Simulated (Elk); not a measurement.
# Magnetic state of BaMn2As2 from several starts, part 2 of 2

Wanted: the moments of BaMn2As2 and the energy of each order that was tried.

Elk 11.2.3 (patched build); PBE; all-electron APW+lo, Dirac cores, scalar-relativistic bands.

So far. Step 2 (Run 1 (ferro ++)): After 25 cycles the largest moment stands at 3.66 μB.

## Step 3: Start 2: antiferro +-

Another pattern of signs weighs the neighbour shells otherwise.

elk.in

```
tasks
  0

xctype
  20

rgkmax
  7.0

nempty
  8

swidth
  0.001837

reducebf
  0.5

epsengy
  1e-05

maxscl
  100

lmaxi
  3

spinpol
  .true.

sppath
  './'

avec
  -4.02859327759 4.02859327759 12.64318528189
  4.02859327759 -4.02859327759 12.64318528189
  4.02859327759 4.02859327759 -12.64318528189

atoms
  3
  'Ba.in'
  1
  0.0000000000 0.0000000000 0.0000000000   0.000000 0.000000 0.000000
  'Mn.in'
  2
  0.7500000000 0.2500000000 0.5000000000   0.000000 0.000000 -0.175000
  0.2500000000 0.7500000000 0.5000000000   0.000000 0.000000 0.175000
  'As.in'
  2
  0.6380767200 0.6380767200 0.0000000000   0.000000 0.000000 0.000000
  0.3619232800 0.3619232800 0.0000000000   0.000000 0.000000 0.000000

ngridk
  12 12 12
```

On the command line:

```bash
$ OMP_NUM_THREADS=4 elk
```

Numbers of over 12 decimals in the logs are rounded to 6 here.

The log of the run:

```text
Warning(init1): few empty states an atom for a second variation :    8.000000000
 they are its basis, with spin, DFT+U, afieldc (12 by default), in Hartree-Fock and RDMFT; 30 and more for pressures
Warning(gndstate): core states of species 3 leak from the muffin-tin :   0.1427163957E-03

--- INFO.OUT ---
┌─────────────────────────┐
│ Elk code version 11.2.3 │
└─────────────────────────┘

All units are atomic (Hartree, Bohr, etc.)

┌─────────────────────────────────────────────────┐
│ Ground-state run starting from atomic densities │
└─────────────────────────────────────────────────┘

Lattice vectors :
  -4.028593278       4.028593278       12.64318528
   4.028593278      -4.028593278       12.64318528
   4.028593278       4.028593278      -12.64318528

Species : 1 (Ba)
 parameters loaded from : Ba.in
 name : barium
 nuclear charge    :   -56.00000000
 electronic charge :    56.00000000
 atomic mass :    250331.8071
 muffin-tin radius :    2.800000000
 number of radial points in muffin-tin :   1393
 inner part over the whole radius :   0.9950032293E-02
 number on inner part of muffin-tin    :    996
 approximate nuclear radius :   0.9171481901E-04
 number of mesh points to nuclear radius :    504
 atomic positions (lattice), magnetic fields (Cartesian) :
  1 :   0.00000000  0.00000000  0.00000000    0.00000000  0.00000000  0.00000000

Species : 2 (Mn)
 parameters loaded from : Mn.in
 name : manganese
 nuclear charge    :   -25.00000000
 electronic charge :    25.00000000
 atomic mass :    100145.9370
 muffin-tin radius :    2.400000000
 number of radial points in muffin-tin :    993
 inner part over the whole radius :   0.9953723401E-02
 number on inner part of muffin-tin    :    700
 approximate nuclear radius :   0.7074591925E-04
 number of mesh points to nuclear radius :    330
 atomic positions (lattice), magnetic fields (Cartesian) :
  1 :  -0.25000000  0.25000000  0.50000000    0.00000000  0.00000000 -0.17500000
  2 :   0.25000000 -0.25000000  0.50000000    0.00000000  0.00000000  0.17500000

Species : 3 (As)
 parameters loaded from : As.in
 name : arsenic
 nuclear charge    :   -33.00000000
 electronic charge :    33.00000000
 atomic mass :    136573.7220
 muffin-tin radius :    2.400000000
 number of radial points in muffin-tin :    993
 inner part over the whole radius :   0.9862024899E-02
 number on inner part of muffin-tin    :    702
 approximate nuclear radius :   0.7712558785E-04
 number of mesh points to nuclear radius :    341
 atomic positions (lattice), magnetic fields (Cartesian) :
  1 :  -0.36192328 -0.36192328  0.00000000    0.00000000  0.00000000  0.00000000
  2 :   0.36192328  0.36192328  0.00000000    0.00000000  0.00000000  0.00000000

Total number of atoms per unit cell :    5
Total muffin-tin volume :    323.5756657
 ratio of muffin-tin to unit cell volume :   0.3942325800

Spin treatment :
 spin-polarised
 global magnetic field (Cartesian) :    0.000000000       0.000000000       0.000000000
 collinear magnetisation in z-direction

Number of Bravais lattice symmetries :   16
Number of crystal symmetries         :   16
Crystal has inversion symmetry
Real symmetric eigensolver will be used

k-point grid :     12    12    12
k-point offset :    0.000000000       0.000000000       0.000000000
k-point set is reduced with full crystal symmetry group
Total number of k-points :      163

Muffin-tin radius times maximum |G+k| :    7.000000000
 using average radius
Maximum |G+k| for APW functions       :    2.822580645
Maximum (1/2)|G+k|²                   :    3.983480749
Maximum |G| for potential and density :    12.00000000
Constant for pseudocharge density :    8
 order of it for each species :   15  15  15
 order of it for pair densities of each species (exact exchange by exxq0 0: 15) :   12   9   9
Radial integration step length :    1

G-vector grid sizes :     54    54    54
Number of G-vectors :    24021

Maximum angular momentum used for
 APW functions            :    8
 outer part of muffin-tin :    6
 inner part of muffin-tin :    3

Number of empty states         :     40
Total number of valence states :    162
Total number of core states    :     92

Third-order local-orbitals added for an l without core states : T
Total number of local-orbitals :    104

Exchange-correlation functional :     20     0     0
 Perdew-Burke-Ernzerhof, Phys. Rev. Lett. 77, 3865 (1996)
 gradient requirement :    1
 generalised gradient approximation (GGA)

Smearing type :    3
 Fermi-Dirac
Smearing width :   0.1837000000E-02
Effective electronic temperature (K) :    580.0787206

Mixing type :    3
 Broyden mixing, J. Phys. A: Math. Gen. 17, L317 (1984)

Kohn-Sham potential initialised from atomic data

┌──────────────────────────────┐
│ Self-consistent loop started │
└──────────────────────────────┘

┌─────────────────┐
│ Loop number : 1 │
└─────────────────┘

Energies :
 Fermi                       :     0.98190884924120E-01
 sum of occupied eigenvalues :     -8987.6270635189
 electron kinetic            :      15659.048725486
 core electron kinetic       :      14792.584845515
 Coulomb                     :     -30168.098691440
 Coulomb potential           :     -24012.378633027
 nuclear-nuclear             :     -1626.0577025561
 electron-nuclear            :     -33105.146472257
 Hartree                     :      4563.1054833725
 Madelung                    :     -18161.909374927
 xc potential                :     -634.01078199050
 xc effective B-field        :    -0.351200
 external B-field            :      0.000000
 exchange                    :     -462.47980554895
 correlation                 :     -8.539411
 electron entropic           :    -0.30549032779138E-03
 total energy                :     -14980.069488040
 (external B-field energy excluded from total)

Density of states at Fermi energy :    21.04388207
 (states/Hartree/unit cell)

Estimated indirect band gap :   0.3998565591E-02
 from k-point 162 to k-point 43
Estimated direct band gap   :   0.9392868237E-02
 at k-point 158

Charges :
 core                        :    92.00000000
 valence                     :    80.00000000
 interstitial                :    7.747991921
 muffin-tins (core leakage)
  species : 1 (Ba)
   atom 1                    :    53.49334750     (  0.5092232328E-05)
  species : 2 (Mn)
   atom 1                    :    23.94403913     ( -0.2246773381E-06)
   atom 2                    :    23.94403913     ( -0.2246773381E-06)
  species : 3 (As)
   atom 1                    :    31.43529116     (  0.1446879229E-03)
   atom 2                    :    31.43529116     (  0.1446879229E-03)
 total in muffin-tins        :    164.2520081
 total calculated charge     :    171.9994874
 total charge                :    172.0000000
 error                       :   0.5126345404E-03

Moments :
 interstitial                :   0.8125118523E-18
 muffin-tins
  species : 1 (Ba)
   atom 1                    :   0.8381897969E-23
  species : 2 (Mn)
   atom 1                    :    3.082949015
   atom 2                    :   -3.082949015
  species : 3 (As)
   atom 1                    :  -0.4206469718E-21
   atom 2                    :   0.4206469718E-21
 total in muffin-tins        :    0.000000000
 total moment                :   0.8125118523E-18

[... earlier loops left out ...]

┌──────────────────┐
│ Loop number : 19 │
└──────────────────┘

Energies :
 Fermi                       :     0.232271
 sum of occupied eigenvalues :     -8969.3177062921
 electron kinetic            :      15658.015667607
 core electron kinetic       :      14791.965732709
 Coulomb                     :     -30166.179446973
 Coulomb potential           :     -24014.195690871
 nuclear-nuclear             :     -1626.0577025561
 electron-nuclear            :     -33099.217266248
 Hartree                     :      4559.0955218313
 Madelung                    :     -18159.081601537
 xc potential                :     -612.61386183368
 xc effective B-field        :    -0.523822
 external B-field            :      0.000000
 exchange                    :     -462.28145787732
 correlation                 :     -8.526413
 electron entropic           :    -0.29921537380221E-04
 total energy                :     -14978.971680501
 (external B-field energy excluded from total)

Density of states at Fermi energy :    1.651207524
 (states/Hartree/unit cell)

Estimated indirect band gap :   0.8804619283E-02
 from k-point 1 to k-point 158
Estimated direct band gap   :   0.1715366066E-01
 at k-point 158

Charges :
 core                        :    92.00000000
 valence                     :    80.00000000
 interstitial                :    8.014871549
 muffin-tins (core leakage)
  species : 1 (Ba)
   atom 1                    :    53.64750752     (  0.5031679883E-05)
  species : 2 (Mn)
   atom 1                    :    23.62876567     ( -0.2246776489E-06)
   atom 2                    :    23.62876567     ( -0.2246776489E-06)
  species : 3 (As)
   atom 1                    :    31.54004479     (  0.1427163957E-03)
   atom 2                    :    31.54004479     (  0.1427163957E-03)
 total in muffin-tins        :    163.9851285
 total calculated charge     :    171.9994945
 total charge                :    172.0000000
 error                       :   0.5054686783E-03

Moments :
 interstitial                :   0.1154252025E-16
 muffin-tins
  species : 1 (Ba)
   atom 1                    :   0.7819448923E-22
  species : 2 (Mn)
   atom 1                    :    3.748898763
   atom 2                    :   -3.748898763
  species : 3 (As)
   atom 1                    :  -0.4017137326E-20
   atom 2                    :   0.4017137326E-20
 total in muffin-tins        :    0.000000000
 total moment                :   0.1154252025E-16

┌──────────────────────────────┐
│ Self-consistent loop stopped │
└──────────────────────────────┘

Warning : core states of species 3 leak from the muffin-tin :   0.1427163957E-03

Wrote STATE.OUT
```

Run time: 18 min. Hardware: 4 threads of Arm Neoverse V2, shared host; peak memory 0.75 GiB.

Spin moment in the muffin-tin sphere by atom:

```
atom  spin moment in the muffin-tin sphere (μB)
 Ba1                                       0.00
 Mn2                                       3.75
 Mn3                                      -3.75
 As4                                       0.00
 As5                                       0.00
```

This step gave:

```yaml
density_of_states_at_the_fermi_level: 0.06068 states/eV/cell
moment_between_the_spheres: 0 μB
magnetization: 0 μB
final_state: antiferromagnetic
```

It lies 392 meV a seeded atom under the first start, and its largest moment is 3.75 μB against 3.66 μB.

## Step 4: Order 3, typed as no spin polarisation

A run without seeds gives the energy of the state without moments.

Edit elk.in of step 3 so:

```diff
@@ -15,5 +15,2 @@
 
-reducebf
-  0.5
-
 epsengy
@@ -26,5 +23,2 @@
   3
-
-spinpol
-  .true.
 
@@ -45,4 +39,4 @@
   2
-  0.7500000000 0.2500000000 0.5000000000   0.000000 0.000000 -0.175000
-  0.2500000000 0.7500000000 0.5000000000   0.000000 0.000000 0.175000
+  0.7500000000 0.2500000000 0.5000000000   0.000000 0.000000 0.000000
+  0.2500000000 0.7500000000 0.5000000000   0.000000 0.000000 0.000000
   'As.in'
```

On the command line:

```bash
$ OMP_NUM_THREADS=4 elk
```

The log of the run:

```text
Warning(gndstate): core states of species 3 leak from the muffin-tin :   0.1413780764E-03

--- INFO.OUT ---
┌─────────────────────────┐
│ Elk code version 11.2.3 │
└─────────────────────────┘

All units are atomic (Hartree, Bohr, etc.)

┌─────────────────────────────────────────────────┐
│ Ground-state run starting from atomic densities │
└─────────────────────────────────────────────────┘

Lattice vectors :
  -4.028593278       4.028593278       12.64318528
   4.028593278      -4.028593278       12.64318528
[...]
atom 2                    :    23.68440062     ( -0.2246773398E-06)
  species : 3 (As)
   atom 1                    :    31.46166815     (  0.1413780764E-03)
   atom 2                    :    31.46166815     (  0.1413780764E-03)
 total in muffin-tins        :    163.9403427
 total calculated charge     :    171.9995134
 total charge                :    172.0000000
 error                       :   0.4865889299E-03

┌──────────────────────────────┐
│ Self-consistent loop stopped │
└──────────────────────────────┘

Warning : core states of species 3 leak from the muffin-tin :   0.1413780764E-03

Wrote STATE.OUT

[key lines of the parts left out:]
total energy                :     -14978.883299330
```

It took 2.2 min on 4 threads; peak memory 0.36 GiB.

Read from the output:

| Quantity | Value |
| --- | --- |
| density of states at the Fermi level | 11.03 states/eV/cell |
| final state | non-magnetic (no spin polarisation) |

It lies 810 meV a seeded atom over the first start.

## Step 5: Ranking

These are free energies at a smearing of 0.05 eV, so its entropy term is in the differences. They are divided by the number of seeded atoms, so that cells of unlike size compare.

Orders:

| start | final state | typed order kept | energy over the lowest (meV a seeded atom) | largest sphere moment (μB) | net moment (μB a primitive cell) | DOS at the Fermi level (states/eV a primitive cell) | mesh matched | CPU time (s) |
| --- | --- | --- | --- | --- | --- | --- | --- | --- |
| ferro ++ | ferromagnetic | yes | 392.4 | 3.66 | 7.794 | 4.562 | yes | 5727 |
| antiferro +- | antiferromagnetic | yes | 0 | 3.749 | 0 | 0.06068 | yes | 4284 |
| no spin polarisation | non-magnetic | - | 1202 | 0 | 0 | 11.03 | yes | 525 |

## Step 6: Outcome

* lowest state found: antiferromagnetic (typed antiferro +-)
* largest site moment: 3.75 μB
* next state: ferromagnetic, 392 meV a seeded atom higher
* energy gained by spin polarisation: 1202 meV a seeded atom

**Reading.** The lowest state found is antiferromagnetic, reached from the start antiferro +-, with moments up to 3.75 μB. The next state costs 392 meV a seeded atom. This is the lowest of 3 finished starts, no proof of the ground state. Computed site moments are spin alone, inside the muffin-tin sphere; measured ones also hold the orbital part and what lies outside the sphere, and fluctuations can lower them.

Comparison with the measured values:

| quantity | measured | PBE |
| --- | --- | --- |
| moment (Mn) (μB) | 3.88 | 3.75 (-3.4 %) |

Measured values from arxiv:1110.4969 (2011).

Verdict: The moment is off by -3.4 %. No cell relaxation is part of this session.

[Logs and program files are shortened in this print: banners, set-up blocks, solver, clock and traceback lines can be left out without a mark of their own.]

[Logs are printed without paths, hosts, clocks, repeated set-up lines and the standing remarks that a program may print on its own settings, such as how far it seeks lower states.]

[Hosts, paths, dates, database ids (printed as entryN), source tags and the programs' standing remarks are cut or masked in the printed files.]

[Where a cell is said to come from a database of computed structures, the database is the Materials Project.]
